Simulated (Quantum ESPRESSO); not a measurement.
# Cu3N: valence-band photoemission, part 2 of 20

What would valence photoemission of Cu3N look like, and what sets its shape?

Quantum ESPRESSO 7.5; DFT, PBEsol, plane waves, ultrasoft GBRV pseudopotentials, scalar-relativistic (the session's first sound run).

So far. Step 2 (The base run: self-consistent run): The run ends at a pressure of -4.01 GPa.

The database entry behind the starting cell differs from later determinations by our own check (0.1 to 0.3 % short, probably kX units), so it need not match the best structure at ambient conditions.

**3. The base run: levels for the DOS**

The levels for the density of states are solved on the fixed potential, without another SCF cycle.

Contents of nscf.in:

```
&control
  calculation = 'nscf'
  prefix = 'pes'
  outdir = './tmp'
  pseudo_dir = './pp'
  verbosity = 'high'
/
&system
  ibrav = 0
  nat = 4
  ntyp = 3
  ecutwfc = 40.0
  ecutrho = 200.0
  occupations = 'smearing'
  nbnd = 44
  smearing = 'fd'
  degauss = 0.00147
  nspin = 2
  starting_magnetization(1) = 0.032
  starting_magnetization(2) = -0.032
/
&electrons
  conv_thr = 2.4e-08
  mixing_beta = 0.3
  electron_maxstep = 120
  diago_full_acc = .true.
/
ATOMIC_SPECIES
Cu 63.5460 cu_pbesol_v1.2.uspp.F.UPF
Cu1 63.5460 cu_pbesol_v1.2.uspp.F.UPF
N 14.0070 n_pbesol_v1.2.uspp.F.UPF
CELL_PARAMETERS angstrom
 3.807000000 0.000000000 0.000000000
 0.000000000 3.807000000 0.000000000
 0.000000000 0.000000000 3.807000000
ATOMIC_POSITIONS crystal
Cu 0.000000000 0.000000000 0.500000000
Cu1 0.000000000 0.500000000 0.000000000
Cu 0.500000000 0.000000000 0.000000000
N 0.000000000 0.000000000 0.000000000
K_POINTS automatic
10 10 10 0 0 0
```

On the command line:

```console
$ OMP_NUM_THREADS=1 mpirun -n 4 pw.x -nk 4 -in nscf.in > nscf.out
```

The program printed:

```text
[banner, memory and clock lines left out]
Program PWSCF v.7.5 starts

          URL

     Atomic positions and unit cell read from directory:
     ./tmp/pes.save/

     Message from routine setup:
     using ibrav=0 with symmetry is DISCOURAGED, use correct ibrav instead

     G-vector sticks info

     bravais-lattice index     =            0
     lattice parameter (alat)  =       7.1942  a.u.
     unit-cell volume          =     372.3447 (a.u.)^3
     number of atoms/cell      =            4
     number of atomic types    =            3
     number of electrons       =        62.00
     number of Kohn-Sham states=           44
     kinetic-energy cutoff     =      40.0000  Ry
     charge density cutoff     =     200.0000  Ry
     Exchange-correlation= SLA  PW   PSX  PSC
                           (   1   4  10   8   0   0   0)

     celldm(1)=   7.194187  celldm(2)=   0.000000  celldm(3)=   0.000000
     celldm(4)=   0.000000  celldm(5)=   0.000000  celldm(6)=   0.000000

     crystal axes: (cart. coord. in units of alat)
               a(1) = (   1.000000   0.000000   0.000000 )
               a(2) = (   0.000000   1.000000   0.000000 )
               a(3) = (   0.000000   0.000000   1.000000 )

     reciprocal axes: (cart. coord. in units 2 pi/alat)
               b(1) = (  1.000000  0.000000  0.000000 )
               b(2) = (  0.000000  1.000000  0.000000 )
               b(3) = (  0.000000  0.000000  1.000000 )

     PseudoPot. # 1 for Cu read from file:
     ./pp/cu_pbesol_v1.2.uspp.F.UPF
     Pseudo is Ultrasoft + core correction, Zval = 19.0
     Generated by new atomic code, or converted to UPF format
     Using radial grid of  867 points,  6 beta functions with:
                l(1) =   0
                l(2) =   0
                l(3) =   1
                l(4) =   1
                l(5) =   2
                l(6) =   2
     Q(r) pseudized with  8 coefficients,  rinner =    1.150   1.150   1.150
                                                       1.150   1.150

     PseudoPot. # 2 for Cu read from file:
     ./pp/cu_pbesol_v1.2.uspp.F.UPF
     Pseudo is Ultrasoft + core correction, Zval = 19.0
     Generated by new atomic code, or converted to UPF format
     Using radial grid of  867 points,  6 beta functions with:
                l(1) =   0
                l(2) =   0
                l(3) =   1
                l(4) =   1
                l(5) =   2
                l(6) =   2
     Q(r) pseudized with  8 coefficients,  rinner =    1.150   1.150   1.150
                                                       1.150   1.150

     PseudoPot. # 3 for N  read from file:
     ./pp/n_pbesol_v1.2.uspp.F.UPF
     Pseudo is Ultrasoft + core correction, Zval =  5.0
     Generated by new atomic code, or converted to UPF format
     Using radial grid of  729 points,  4 beta functions with:
                l(1) =   0
                l(2) =   0
                l(3) =   1
                l(4) =   1
     Q(r) pseudized with  8 coefficients,  rinner =    0.900   0.900   0.900

     atomic species   valence    mass     pseudopotential
     Cu               19.00    63.54600     Cu( 1.00)
     Cu1              19.00    63.54600     Cu( 1.00)
     N                 5.00    14.00700     N ( 1.00)

     Starting magnetic structure
     atomic species   magnetization
     Cu              0.032
     Cu1            -0.032
     N               0.000

     16 Sym. Ops., with inversion, found

                                    s                        frac. trans.

      isym =  1     identity

 cryst.   s( 1) = (     1          0          0      )
                  (     0          1          0      )
                  (     0          0          1      )

 cart.    s( 1) = (  1.0000000  0.0000000  0.0000000 )
                  (  0.0000000  1.0000000  0.0000000 )
                  (  0.0000000  0.0000000  1.0000000 )

      isym =  2     180 deg rotation - cart. axis [0,0,1]

 cryst.   s( 2) = (    -1          0          0      )
                  (     0         -1          0      )
                  (     0          0          1      )

 cart.    s( 2) = ( -1.0000000  0.0000000  0.0000000 )
                  (  0.0000000 -1.0000000  0.0000000 )
                  (  0.0000000  0.0000000  1.0000000 )

      isym =  3     180 deg rotation - cart. axis [0,1,0]

 cryst.   s( 3) = (    -1          0          0      )
                  (     0          1          0      )
                  (     0          0         -1      )

 cart.    s( 3) = ( -1.0000000  0.0000000  0.0000000 )
                  (  0.0000000  1.0000000  0.0000000 )
                  (  0.0000000  0.0000000 -1.0000000 )

      isym =  4     180 deg rotation - cart. axis [1,0,0]

 cryst.   s( 4) = (     1          0          0      )
                  (     0         -1          0      )
                  (     0          0         -1      )

 cart.    s( 4) = (  1.0000000  0.0000000  0.0000000 )
                  (  0.0000000 -1.0000000  0.0000000 )
                  (  0.0000000  0.0000000 -1.0000000 )

      isym =  5     180 deg rotation - cart. axis [1,0,1]

 cryst.   s( 5) = (     0          0          1      )
[...]
cart.    s( 5) = (  0.0000000  0.0000000  1.0000000 )
[...]
isym =  6     180 deg rotation - cart. axis [-1,0,1]

 cryst.   s( 6) = (     0          0         -1      )
[...]
cart.    s( 6) = (  0.0000000  0.0000000 -1.0000000 )
[...]
isym =  7      90 deg rotation - cart. axis [0,1,0]

 cryst.   s( 7) = (     0          0         -1      )
[...]
cart.    s( 7) = (  0.0000000  0.0000000  1.0000000 )
[...]
isym =  8      90 deg rotation - cart. axis [0,-1,0]

 cryst.   s( 8) = (     0          0          1      )
[...]
cart.    s( 8) = (  0.0000000  0.0000000 -1.0000000 )
[...]
isym =  9     inversion

 cryst.   s( 9) = (    -1          0          0      )
[...]
cart.    s( 9) = ( -1.0000000  0.0000000  0.0000000 )
[...]
isym = 10     inv. 180 deg rotation - cart. axis [0,0,1]

 cryst.   s(10) = (     1          0          0      )
[...]
cart.    s(10) = (  1.0000000  0.0000000  0.0000000 )
[...]
isym = 11     inv. 180 deg rotation - cart. axis [0,1,0]

 cryst.   s(11) = (     1          0          0      )
[...]
cart.    s(11) = (  1.0000000  0.0000000  0.0000000 )
[...]
isym = 12     inv. 180 deg rotation - cart. axis [1,0,0]

 cryst.   s(12) = (    -1          0          0      )
[...]
24.8607  27.0340  27.5663  28.3710

     occupation numbers
[...]
0.0000   0.0000   0.0000   0.0000

          k = 0.0000 0.0000-0.5000 (  1622 PWs)   bands (ev):

  -101.5857-101.5836-101.5810 -59.3294 -59.3289 -59.3287 -59.0533 -59.0507
[...]
24.2320  27.2542  28.3782  28.3782

     occupation numbers
[...]
0.0000   0.0000   0.0000   0.0000

          k = 0.0000 0.1000 0.1000 (  1601 PWs)   bands (ev):

  -101.5878-101.5814-101.5811 -59.3316 -59.3300 -59.3279 -59.0526 -59.0514
[...]
23.7656  26.0714  26.5644  27.2848

     occupation numbers
[...]
0.0000   0.0000   0.0000   0.0000

          k = 0.0000 0.1000 0.2000 (  1593 PWs)   bands (ev):

  -101.5873-101.5818-101.5811 -59.3330 -59.3298 -59.3259 -59.0539 -59.0512
[...]
24.3551  26.0883  26.9573  28.1269

     occupation numbers
[...]
0.0000   0.0000   0.0000   0.0000

          k = 0.0000 0.1000 0.3000 (  1584 PWs)   bands (ev):

  -101.5867-101.5825-101.5811 -59.3340 -59.3295 -59.3242 -59.0551 -59.0510
[...]
occupation numbers
[...]
k = 0.0000 0.1000 0.4000 (  1590 PWs)   bands (ev):

  -101.5860-101.5832-101.5811 -59.3346 -59.3293 -59.3231 -59.0560 -59.0508
[...]
occupation numbers
[...]
k = 0.0000 0.1000-0.5000 (  1584 PWs)   bands (ev):

  -101.5856-101.5836-101.5811 -59.3348 -59.3293 -59.3227 -59.0563 -59.0508
[...]
occupation numbers
[...]
k = 0.0000 0.2000 0.2000 (  1588 PWs)   bands (ev):

  -101.5869-101.5819-101.5814 -59.3360 -59.3296 -59.3225 -59.0564 -59.0511
[...]
occupation numbers
[...]
k = 0.0000 0.2000 0.3000 (  1587 PWs)   bands (ev):

  -101.5863-101.5825-101.5814 -59.3383 -59.3293 -59.3196 -59.0586 -59.0510
[...]
occupation numbers
[...]
k = 0.0000 0.2000 0.4000 (  1599 PWs)   bands (ev):

  -101.5856-101.5832-101.5814 -59.3397 -59.3291 -59.3178 -59.0601 -59.0508
[...]
occupation numbers
[...]
k = 0.0000 0.2000-0.5000 (  1586 PWs)   bands (ev):

  -101.5852-101.5836-101.5814 -59.3402 -59.3291 -59.3171 -59.0606 -59.0508
[...]
occupation numbers
[...]
k = 0.0000 0.3000 0.3000 (  1604 PWs)   bands (ev):

  -101.5858-101.5826-101.5819 -59.3416 -59.3291 -59.3159 -59.0616 -59.0508
[...]
occupation numbers
[...]
k = 0.0000 0.3000 0.4000 (  1594 PWs)   bands (ev):

[...]
k = 0.0000 0.3000-0.5000 (  1592 PWs)   bands (ev):

[...]
k = 0.0000 0.4000 0.4000 (  1594 PWs)   bands (ev):

[...]
k = 0.0000 0.4000-0.5000 (  1604 PWs)   bands (ev):

[...]
k = 0.0000-0.5000-0.5000 (  1596 PWs)   bands (ev):

[...]
k = 0.1000 0.1000 0.1000 (  1611 PWs)   bands (ev):

[...]
k = 0.1000 0.1000-0.5000 (  1594 PWs)   bands (ev):

[...]
k = 0.1000 0.2000-0.5000 (  1586 PWs)   bands (ev):

[...]
k = 0.1000 0.3000-0.5000 (  1600 PWs)   bands (ev):

[...]
k = 0.1000 0.4000-0.5000 (  1596 PWs)   bands (ev):

[...]
k = 0.1000-0.5000-0.5000 (  1600 PWs)   bands (ev):

[...]
k = 0.2000 0.2000-0.5000 (  1582 PWs)   bands (ev):

[...]
k = 0.2000 0.3000-0.5000 (  1588 PWs)   bands (ev):

[...]
k = 0.2000 0.4000-0.5000 (  1588 PWs)   bands (ev):

[...]
k = 0.2000-0.5000-0.5000 (  1592 PWs)   bands (ev):

[...]
k = 0.3000 0.3000-0.5000 (  1596 PWs)   bands (ev):

[...]
k = 0.3000 0.4000-0.5000 (  1592 PWs)   bands (ev):

[...]
k = 0.3000-0.5000-0.5000 (  1592 PWs)   bands (ev):

[...]
k = 0.4000 0.4000-0.5000 (  1586 PWs)   bands (ev):

[...]
k = 0.4000-0.5000-0.5000 (  1596 PWs)   bands (ev):

[...]
k =-0.5000-0.5000-0.5000 (  1568 PWs)   bands (ev):

[...]
k = 0.0000-0.5000 0.0000 (  1622 PWs)   bands (ev):

[...]
1.0000   1.0000   1.0000   1.0000   1.0000   1.0000   1.0000  
[... cut ...]
  1.0000   1.0000   1.0000
[...]
k = 0.0000 0.4000-0.5000 (  1604 PWs)   bands (ev):

[...]
k = 0.0000-0.5000-0.5000 (  1596 PWs)   bands (ev):

[...]
k = 0.1000 0.1000-0.5000 (  1594 PWs)   bands (ev):

[...]
k = 0.1000 0.2000 0.3000 (  1588 PWs)   bands (ev):

[...]
k = 0.1000 0.2000 0.4000 (  1588 PWs)   bands (ev):

[...]
k = 0.1000 0.2000-0.5000 (  1586 PWs)   bands (ev):

[...]
k = 0.1000 0.3000 0.3000 (  1593 PWs)   bands (ev):

[...]
k = 0.1000 0.3000 0.4000 (  1586 PWs)   bands (ev):

[...]
occupation numbers
[...]
k = 0.1000 0.3000-0.5000 (  1600 PWs)   bands (ev):

  -101.5846-101.5836-101.5820 -59.3476 -59.3256 -59.3126 -59.0642 -59.0559
[...]
occupation numbers
[...]
k = 0.1000 0.4000 0.4000 (  1593 PWs)   bands (ev):

  -101.5845-101.5831-101.5825 -59.3495 -59.3255 -59.3107 -59.0658 -59.0556
[...]
occupation numbers
[...]
k = 0.1000 0.4000-0.5000 (  1596 PWs)   bands (ev):

  -101.5840-101.5836-101.5826 -59.3504 -59.3254 -59.3098 -59.0666 -59.0559
[...]
occupation numbers
[...]
k = 0.1000-0.5000-0.5000 (  1600 PWs)   bands (ev):

  -101.5836-101.5836-101.5831 -59.3513 -59.3253 -59.3088 -59.0674 -59.0559
[...]
24.2736  24.3359  26.9885  26.9978

     occupation numbers
[...]
0.0000   0.0000   0.0000   0.0000

          k = 0.2000 0.2000 0.2000 (  1583 PWs)   bands (ev):

  -101.5864-101.5821-101.5817 -59.3427 -59.3225 -59.3222 -59.0574 -59.0555
[...]
24.6251  25.4346  27.5619  27.5619

     occupation numbers
[...]
0.0000   0.0000   0.0000   0.0000

          k = 0.2000 0.2000 0.3000 (  1591 PWs)   bands (ev):

  -101.5859-101.5825-101.5818 -59.3459 -59.3221 -59.3187 -59.0594 -59.0577
[...]
24.4517  25.6841  27.5654  28.0778

     occupation numbers
[...]
0.0000   0.0000   0.0000   0.0000

          k = 0.2000 0.2000 0.4000 (  1588 PWs)   bands (ev):

  -101.5852-101.5832-101.5818 -59.3480 -59.3220 -59.3163 -59.0609 -59.0592
[...]
23.7457  25.9106  26.9332  28.4860

     occupation numbers
     1.0000   1.0000   1.0000   1.0000   1.0000   1.0000   1.0000   1.0000
     1.0000   1.0000   1.0000   1.0000   1.0000   1.0000   1.0000   1.0000
     1.0000   1.0000   1.0000   1.0000   1.0000   1.0000   1.0000   1.0000
     1.0000   1.0000   1.0000   1.0000   1.0000   1.0000   1.0000   0.0000
     0.0000   0.0000   0.0000   0.0000   0.0000   0.0000   0.0000   0.0000
     0.0000   0.0000   0.0000   0.0000

          k = 0.2000 0.2000-0.5000 (  1582 PWs)   bands (ev):

  -101.5849-101.5836-101.5818 -59.3487 -59.3219 -59.3154 -59.0614 -59.0597
   -59.0559 -59.0443 -59.0416 -59.0399  -5.5150   2.9534   4.0656   4.1216
     7.1751   7.2523   7.3522   7.4219   7.5377   7.9078   7.9147   7.9209
     8.1569   8.2621   8.4231   8.5678   8.7093   9.3331  10.0622  13.364
```

Wall time 37 s (4 MPI ranks of Intel Xeon Platinum 8488C (Sapphire Rapids), shared host).

(Part 2 of 20 ends here.)

[Logs are printed without paths, hosts, clocks, repeated set-up lines and the standing remarks that a program may print on its own settings, such as how far it seeks lower states.]

[Hosts, paths, dates, database ids (printed as entryN), source tags and the programs' standing remarks are cut or masked in the printed files.]

[Maps of the electrostatic potential energy from the unnamed code leave out the sawtooth potential of an applied field or a dipole correction, so their vacuum need not be flat; work functions include it.]

[Peak lists hold at most the 14 tallest peaks of each spectrum; further lines can be left out.]
